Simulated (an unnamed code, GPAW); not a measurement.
# Polarisability and absorbance of two-dimensional MoS2

Aim: how much light one layer of MoS2 absorbs, and at which energies. The cell is first relaxed with the unnamed code.

Program: GPAW 26.7.0. Level of theory: DFT, PBE, plane-wave PAW (GPAW data sets), scalar-relativistic, RPA, optical limit. Results are calculated unless marked as measured.

**1. The starting structure**

The cell holds 3 atoms: 1 Mo and 2 S. Its edges and angles: a = 3.169 Å, b = 3.169 Å, c = 30.061 Å, α = 90.0°, β = 90.0°, γ = 120.0°. It derives from MoS2. One layer cut from layered MoS2. Vacuum lies along c. The height across the vacuum is the one that the program set for its solve, not the one typed.

**2. Relaxation**

Spectra hang on bond lengths, so the cell is first brought to its minimum.

This step: DFT, PBE, plane-wave PAW, default files, scalar-relativistic, relaxation (unnamed code).

Contents of input.yaml:

```yaml
crystal:
  lattice:
    - [3.1689999973, 0.0, 0.0]
    - [-1.5844999987, 2.7444345023, 0.0]
    - [0.0, 0.0, 19.130296]
  atoms:
    - { symbol: Mo, position: [0.0, 0.0, 0.5] }
    - { symbol: S, position: [0.6666666667, 0.3333333333, 0.41818485] }
    - { symbol: S, position: [0.6666666667, 0.3333333333, 0.58181515] }
  periodic: [true, true, false]
kpoints:
  mp_grid: { grid: [8, 8, 1] }
scf:
  occupations: { method: fermi_dirac, width: 0.05 }
hamiltonian:
  xc: pbe
output:
  forces: true
  stress: true
relax:
  f_tol: 0.02
  max_steps: 50
  cell: {}
```

Run with:

```console
dft run input.yaml --threads 1 --pin off --max-ram 4096MiB --backend cpu --events-out ev --progress --plain --runs-dir out
```

Numbers of over 12 decimals in the logs are rounded to 6 here.

The program printed:

```text
Warning: crystal.periodic: the lattice vector that does not repeat stood 0.000° off the slab's normal, 19.130 Å along it as the deck builds it. The run solves the slab on a vector along the normal, 30.061 Å long, with every atom where it was (on the deck's vector they left 16.00 Å outside them, and the widest stretch free of ions among them is 1.57 Å). A fractional position that the run reports is one of the run's ce [...]
crystal.periodic: the lattice vector that does not repeat stood 0.000° off the slab's normal, 19.130 Å along it as the deck builds it. The run solves the slab on a vector along the normal, 30.061 Å long, with every atom where it was (on the deck's vector they left 16.00 Å outside them, and the widest stretch free of ions among them is 1.57 Å). A fractional position that the run reports is one of the run's cell, which [...]
Engine: dft, aarch64-unknown-linux-gnu
Pseudopotentials: kind: paw
Pseudopotential: Mo, paw, valence charge 14, recommended cutoff 420 eV (normal), Mo.paw
Pseudopotential: S, paw, valence charge 6, recommended cutoff 420 eV (normal), S.paw
Functional definition: PBE
  parameter kappa = 0.804
  parameter beta = 0.066725
  exchange = pbe_x(kappa = kappa, mu = beta*pi^2/3)
  correlation = pbe_c(beta = beta)
Crystal: 3 atoms, lattice volume = 261.440 Å³
Basis set: ecut = 420 eV, 5093 PW (Γ), exchange–correlation on 48×48×432 points (8 copies of the dense FFT grid, shifted against one another)
Bands: 17, of which v1, the nominal top of the filled ones, is band 13 counted from 1 (12 counted from 0)
Symmetry: 12 space group operations
Space group: P-6m2 (ITA 187), of the structure as read, at distance tolerance 6.4e-5 Å
k-points: 10 of 64 (time reversal used)
Non-local potential: Mo, projectors of the file, l = 0: 3, l = 1: 2, l = 2: 2, l = 3: 1
Non-local potential: S, projectors of the file, l = 0: 2, l = 1: 2, l = 2: 2
PAW form: soft (Blöchl's): semilocal exchange-correlation on the pseudo side does not see the compensation charge
PAW one-centre angular grid: Mo, 590 points (default); XC on 64 Gauss nodes
PAW one-centre angular grid: S, 110 points (default); XC on 64 Gauss nodes
Initial density: superposition of atomic densities (neutral atoms: chi_scale 0, normalization atom), corrected by the library's trained network
Initial wavefunctions: pseudopotential atomic-orbital guess
Functional: x = pbe(κ = 0.804, μ = 0.219515), c = pbe(β = 0.066725)
SCF iter   1: F=—  HF=-6762.804459 eV  |F-HF|=—  |Δ(HF+E_count)|=         —  Δρ=2.48e-3  dr2=5.33e-3  ethr=1.77e-3  ⟨swp⟩=14.1  Hψ=1679  notcnv=0
preconditioner: auto → none  [insulator: Δε(μ)=1.925 eV  Ē_g=8.063 eV  σ=0.050 eV  W_gap=1.00  n_scr=16 (ndim 8)  ℏωp=9.7 eV  f_vac=0.766  D(μ)=0.00/eV (n_scr^D=0)  ε∞_Penn≈2.5]
SCF iter   2: F=—  HF=-6762.811691 eV  |F-HF|=—  |Δ(HF+E_count)|=   7.23e-3  Δρ=1.62e-3  dr2=9.24e-3  ethr=2.05e-5  ⟨swp⟩=3.4  Hψ=534  notcnv=0
SCF iter   3: F=—  HF=-6762.813199 eV  |F-HF|=—  |Δ(HF+E_count)|=   1.51e-3  Δρ=1.35e-3  dr2=9.24e-3  ethr=2.05e-5  ⟨swp⟩=3.2  Hψ=375  notcnv=0
SCF iter   4: F=—  HF=-6762.812804 eV  |F-HF|=—  |Δ(HF+E_count)|=   3.95e-4  Δρ=6.45e-4  dr2=4.45e-4  ethr=2.05e-5  ⟨swp⟩=2.1  Hψ=214  notcnv=0
SCF iter   5: F=—  HF=-6762.813453 eV  |F-HF|=—  |Δ(HF+E_count)|=   6.49e-4  Δρ=7.60e-5  dr2=1.67e-5  ethr=1.71e-6  ⟨swp⟩=3.1  Hψ=352  notcnv=0
SCF iter   6: F=—  HF=-6762.813459 eV  |F-HF|=—  |Δ(HF+E_count)|=   6.40e-6  Δρ=1.61e-5  dr2=2.36e-7  ethr=6.44e-8  ⟨swp⟩=3.4  Hψ=369  notcnv=0
SCF iter   7: F=-6762.813459 eV  HF=-6762.813459 eV  |F-HF|=3.66e-8  |Δ(HF+E_count)|=   4.65e-7  Δρ=4.42e-6  dr2=7.63e-8  ethr=3.85e-10  ⟨swp⟩=8.1  Hψ=911  notcnv=0
SCF 1 converged in 7 iterations: F = -6762.813459 eV  dr2 = 7.63e-8
  greatest PAW one-centre occupation: 0.998 electrons in one spin orbital (limit 2), on the Mo atom at site 0 (counted from 0), in its partial waves of l = 0
relax step   1: F+E_penalty+E_count = -6762.81345949 eV  Δ(F+E_penalty+E_count) = +0.000e0 eV  max|allowed force component| = 5.207e-2 eV/Å  Δτ_max = 0.0000 Å  P = +0.926 N/m  Ω = 261.440 Å³  fix = [c, alpha, beta]  reactions: c +0.000 N/m  (7 SCF iters, dr2 threshold 1.00e-7 eV, accepted)
Crystal: 3 atoms, lattice volume = 264.796 Å³
Basis set: ecut = 420 eV, 5249 PW (Γ), exchange–correlation on 48×48×432 points (8 copies of the dense FFT grid, shifted against one another)
Initial density: handed on by an earlier stage of this run
Initial wavefunctions: those handed on with the density
iter 1 solved again at ethr=5.10e-6 eV; its pass at ethr=3.10e-3 eV (dr2=1.32e-3 eV) is discarded
SCF iter   1: F=—  HF=-6762.815668 eV  |F-HF|=—  |Δ(HF+E_count)|=         —  Δρ=4.19e-4  dr2=1.06e-3  ethr=5.10e-6  ⟨swp⟩=4.2  Hψ=1662  notcnv=0
preconditioner: auto → none  [insulator: Δε(μ)=1.797 eV  Ē_g=8.017 eV  σ=0.050 eV  W_gap=1.00  n_scr=16 (ndim 8)  ℏωp=9.7 eV  f_vac=0.767  D(μ)=0.00/eV (n_scr^D=0)  ε∞_Penn≈2.5]
SCF iter   2: F=—  HF=-6762.815702 eV  |F-HF|=—  |Δ(HF+E_count)|=   3.47e-5  Δρ=4.70e-4  dr2=2.04e-3  ethr=4.09e-6  ⟨swp⟩=3.2  Hψ=315  notcnv=0
SCF iter   3: F=—  HF=-6762.815459 eV  |F-HF|=—  |Δ(HF+E_count)|=   2.44e-4  Δρ=2.25e-4  dr2=2.92e-4  ethr=4.09e-6  ⟨swp⟩=2.6  Hψ=268  notcnv=0
SCF iter   4: F=—  HF=-6762.815406 eV  |F-HF|=—  |Δ(HF+E_count)|=   5.23e-5  Δρ=1.06e-4  dr2=2.81e-5  ethr=1.12e-6  ⟨swp⟩=2.0  Hψ=220  notcnv=0
SCF iter   5: F=—  HF=-6762.815411 eV  |F-HF|=—  |Δ(HF+E_count)|=   4.91e-6  Δρ=3.08e-5  dr2=7.20e-6  ethr=1.08e-7  ⟨swp⟩=3.4  Hψ=350  notcnv=0
SCF iter   6: F=—  HF=-6762.815411 eV  |F-HF|=—  |Δ(HF+E_count)|=   6.66e-7  Δρ=1.80e-5  dr2=2.16e-6  ethr=2.77e-8  ⟨swp⟩=1.8  Hψ=214  notcnv=0
SCF iter   7: F=-6762.815410 eV  HF=-6762.815411 eV  |F-HF|=3.17e-8  |Δ(HF+E_count)|=   1.99e-7  Δρ=2.61e-6  dr2=3.89e-8  ethr=1.15e-9  ⟨swp⟩=5.6  Hψ=950  notcnv=0
SCF 2 converged in 7 iterations: F = -6762.815410 eV  dr2 = 3.89e-8
relax step   2: F+E_penalty+E_count = -6762.81541049 eV  Δ(F+E_penalty+E_count) = -1.951e-3 eV  max|allowed force component| = 4.928e-2 eV/Å  Δτ_max = 0.0066 Å  P = -0.142 N/m  Ω = 264.796 Å³  energy of the carried Pulay correction = -7.480e-5 eV  fix = [c, alpha, beta]  reactions: c -0.000 N/m  (7 SCF iters, dr2 threshold 3.00e-7 eV, accepted)
Crystal: 3 atoms, lattice volume = 264.036 Å³
Basis set: ecut = 420 eV, 5237 PW (Γ), exchange–correlation on 48×48×432 points (8 copies of the dense FFT grid, shifted against one another)
iter 1 solved again at ethr=4.41e-7 eV; its pass at ethr=3.10e-3 eV (dr2=1.15e-4 eV) is discarded
SCF iter   1: F=—  HF=-6762.815735 eV  |F-HF|=—  |Δ(HF+E_count)|=         —  Δρ=2.06e-4  dr2=1.06e-4  ethr=4.41e-7  ⟨swp⟩=4.2  Hψ=1588  notcnv=0
preconditioner: auto → none  [insulator: Δε(μ)=1.842 eV  Ē_g=8.016 eV  σ=0.050 eV  W_gap=1.00  n_scr=16 (ndim 8)  ℏωp=9.7 eV  f_vac=0.767  D(μ)=0.00/eV (n_scr^D=0)  ε∞_Penn≈2.5]
SCF iter   2: F=—  HF=-6762.815719 eV  |F-HF|=—  |Δ(HF+E_count)|=   1.61e-5  Δρ=1.23e-4  dr2=7.07e-5  ethr=4.09e-7  ⟨swp⟩=3.4  Hψ=352  notcnv=0
SCF iter   3: F=—  HF=-6762.815724 eV  |F-HF|=—  |Δ(HF+E_count)|=   4.46e-6  Δρ=1.24e-4  dr2=1.12e-4  ethr=2.72e-7  ⟨swp⟩=2.9  Hψ=340  notcnv=0
SCF iter   4: F=—  HF=-6762.815709 eV  |F-HF|=—  |Δ(HF+E_count)|=   1.48e-5  Δρ=3.39e-5  dr2=1.58e-6  ethr=2.72e-7  ⟨swp⟩=2.7  Hψ=246  notcnv=0
SCF iter   5: F=-6762.815709 eV  HF=-6762.815709 eV  |F-HF|=1.05e-8  |Δ(HF+E_count)|=   7.99e-9  Δρ=7.03e-6  dr2=6.55e-8  ethr=5.84e-10  ⟨swp⟩=6.0  Hψ=1082  notcnv=0
SCF 3 converged in 5 iterations: F = -6762.815709 eV  dr2 = 6.55e-8
relax step   3: F+E_penalty+E_count = -6762.81570879 eV  Δ(F+E_penalty+E_count) = -2.983e-4 eV  max|allowed force component| = 2.632e-2 eV/Å  Δτ_max = 0.0056 Å  P = -0.052 N/m  Ω = 264.036 Å³  energy of the carried Pulay correction = -5.794e-5 eV  fix = [c, alpha, beta]  reactions: c -0.000 N/m  (5 SCF iters, dr2 threshold 1.52e-7 eV, accepted)
[...]
relax step   4: F+E_penalty+E_count = -6762.81574593 eV  Δ(F+E_penalty+E_count) = -3.715e-5 eV  max|allowed force component| = 1.577e-4 eV/Å  Δτ_max = 0.0014 Å  P = -0.001 N/m  Ω = 264.034 Å³  energy of the carried Pulay correction = -5.790e-5 eV  fix = [c, alpha, beta]  reactions: c -0.000 N/m  (5 SCF iters, dr2 threshold 4.33e-8 eV, accepted)
Initial wavefunctions: pseudopotential atomic-orbital guess (no wavefunctions were taken with the density)
iter 1 solved again at ethr=1.52e-7 eV; its pass at ethr=3.10e-3 eV (dr2=3.95e-5 eV) is discarded
SCF iter   1: F=—  HF=-6762.815568 eV  |F-HF|=—  |Δ(HF+E_count)|=         —  Δρ=2.40e-5  dr2=4.42e-8  ethr=1.52e-7  ⟨swp⟩=6.6  Hψ=2575  notcnv=0
preconditioner: auto → none  [insulator: Δε(μ)=1.835 eV  Ē_g=8.020 eV  σ=0.050 eV  W_gap=1.00  n_scr=16 (ndim 8)  ℏωp=9.7 eV  f_vac=0.767  D(μ)=0.00/eV (n_scr^D=0)  ε∞_Penn≈2.5]
SCF iter   2: F=—  HF=-6762.815710 eV  |F-HF|=—  |Δ(HF+E_count)|=   1.42e-4  Δρ=1.19e-5  dr2=1.23e-8  ethr=1.70e-10  ⟨swp⟩=4.5  Hψ=522  notcnv=0
SCF iter   3: F=—  HF=-6762.815799 eV  |F-HF|=—  |Δ(HF+E_count)|=   8.91e-5  Δρ=3.71e-6  dr2=9.06e-8  ethr=4.72e-11  ⟨swp⟩=3.8  Hψ=389  notcnv=0  recentre
SCF iter   4: F=—  HF=-6762.815802 eV  |F-HF|=—  |Δ(HF+E_count)|=   3.56e-6  Δρ=6.14e-7  dr2=1.27e-9  ethr=4.72e-11  ⟨swp⟩=4.1  Hψ=404  notcnv=0
SCF iter   5: F=—  HF=-6762.815803 eV  |F-HF|=—  |Δ(HF+E_count)|=   7.43e-7  Δρ=2.59e-7  dr2=3.67e-11  ethr=4.88e-12  ⟨swp⟩=2.9  Hψ=311  notcnv=0
SCF iter   6: F=-6762.815804 eV  HF=-6762.815804 eV  |F-HF|=8.49e-9  |Δ(HF+E_count)|=   3.84e-7  Δρ=3.84e-8  dr2=6.24e-12  ethr=1.00e-12  ⟨swp⟩=10.6  Hψ=1181  notcnv=0
SCF 5 converged in 6 iterations: F = -6762.815804 eV  dr2 = 6.24e-12
relax step   5: F+E_penalty+E_count = -6762.81580359 eV  Δ(F+E_penalty+E_count) = -5.766e-5 eV  max|allowed force component| = 1.846e-4 eV/Å  Δτ_max = 0.0000 Å  P = -0.001 N/m  Ω = 264.034 Å³  fix = [c, alpha, beta]  reactions: c -0.000 N/m  stress off target by 1.26e-3 N/m on what of the cell is left free  SCF on the basis re-selected at this cell (its energy is not comparable with the rows above)  (6 SCF iters)
basis re-selected at this cell: Δ(F+E_penalty+E_count) = -5.766e-5 eV, ΔP = +0.000 N/m vs the last step (what re-selecting the basis moved, of the pressure what is left beyond the Pulay correction that the steps carried, after the strain that the cell walked since its last selection, with what the two solves' SCF thresholds leave and, on support functions, any second-order correction that the steps lacked; it is no m [...]
SCF converged after 6 iterations
Free energy (F): -6762.815804 eV
Harris-Foulkes:  -6762.815804 eV  (|F-HF|=8.49e-9)
Internal energy: -6762.815804 eV  (E = F + TS)
E sigma→0 (E₀):  -6762.815804 eV
Fermi energy:    -5.056694 eV
--- Per-component energies (eV) ---
  E_band       = -576.066111
  E_kinetic    = 654.895309
  E_local      = -44181.052014  (includes V_loc(G=0)·N_el)
  E_nonlocal   = 199.060862
  E_hartree    = 21654.320471
  E_xc         = -378.034718
  E_vxc        = -404.343618  (∫ρ·V_xc dr)
  E_paw        = -4401.470585  (= ΣΔE_a)
  E_vpaw       = -153.267734  (= ΣTr[D̂ρ^β])
  E_aug_tail   = 0.000042  (compensation charges beyond the density's cutoff)
  E_ewald      = 19689.464830
  E_smearing   = -0.000000  (= −TS)
  E_closure    = -0.000000  (closes the sum)
  Σ components = -6762.815804   (vs F -6762.815804, Δ=0.00e0)
--- Forces (eV/Å), atoms counted from 1 ---
  atom   1  Mo     0.00000000    -0.00000000     0.00000000
  atom   2  S     -0.00000000    -0.00000000     0.00018455
  atom   3  S     -0.00000000    -0.00000000    -0.00018455
  max |Σ_I F_I| component: 8.33e-17 eV/Å
--- 2D stress c σ (N/m, compression-positive) ---
       -0.001261      -0.000000       0.000000
       -0.000000      -0.001261      -0.000000
        0.000000      -0.000000      -0.000000
  P = ½ c Tr σ = -0.0013 N/m
--- Relaxed structure (4 steps of the walk, 4 accepted, 1 SCFs on fresh bases) ---
  F+E_penalty+E_count = -6762.81580359 eV   max|allowed force component| = 1.846e-4 eV/Å   (the final SCF, on the basis selected at the relaxed cell)
  cell:  # Å, volume = 264.0345 Å³
    - [3.184683, 2.901040445873116e-11, 0]
    - [-1.592342, 2.758017, 0]
    - [0, 0, 30.060592]
  atoms:
    - { symbol: Mo, position: [-4.111937128504601e-17, 0, 0.318196] }
    - { symbol: S, position: [0.666667, 0.333333, 0.266210] }
    - { symbol: S, position: [0.666667, 0.333333, 0.370181] }
```

Run time: 19 s. Hardware: 1 thread of Arm Neoverse V1, shared host; peak memory 0.4 GiB.

With the open boundary the program solves in a cell lengthened to 30.1 Å along the normal; volumes below are of that cell.

Relaxation path:

```
step  energy less that of the first step (eV)  largest force component (eV/Å)  volume (Å³)
   1                                   0.0000                          0.0521       261.44
   2                                  -0.0020                          0.0493       264.80
   3                                  -0.0023                          0.0263       264.04
   4                                  -0.0023                          0.0002       264.03
  5*                                  -0.0023                          0.0002       264.03
```

Relaxation steps marked * repeat the geometry before them on a plane-wave basis chosen anew for their cell, so energy and pressure can jump there.

The run keeps the 12 symmetry operations that it works with, so distortions that break them were not tested.

```
cell as run  before  after  change
      a (Å)   3.169  3.185  +0.5 %
      b (Å)   3.169  3.185  +0.5 %
```

The relaxed structure:

```xyz
3
Lattice="3.1847 0.0000 0.0000 -1.5923 2.7580 0.0000 0.0000 0.0000 30.0606" Properties=species:S:1:pos:R:3
Mo    0.0000    0.0000    9.5651
S     1.5923    0.9193    8.0024
S     1.5923    0.9193   11.1279
```

The relaxation ends with a largest force component of 1.8e-4 eV/Å.

(Continued in part 2 of 2.)

[Machine, clock and banner lines and Python warnings are left out of the logs.]

[Logs are printed without paths, hosts, clocks, repeated set-up lines and the standing remarks that a program may print on its own settings, such as how far it seeks lower states.]

[Hosts, paths, dates, database ids (printed as entryN), source tags and the programs' standing remarks are cut or masked in the printed files.]
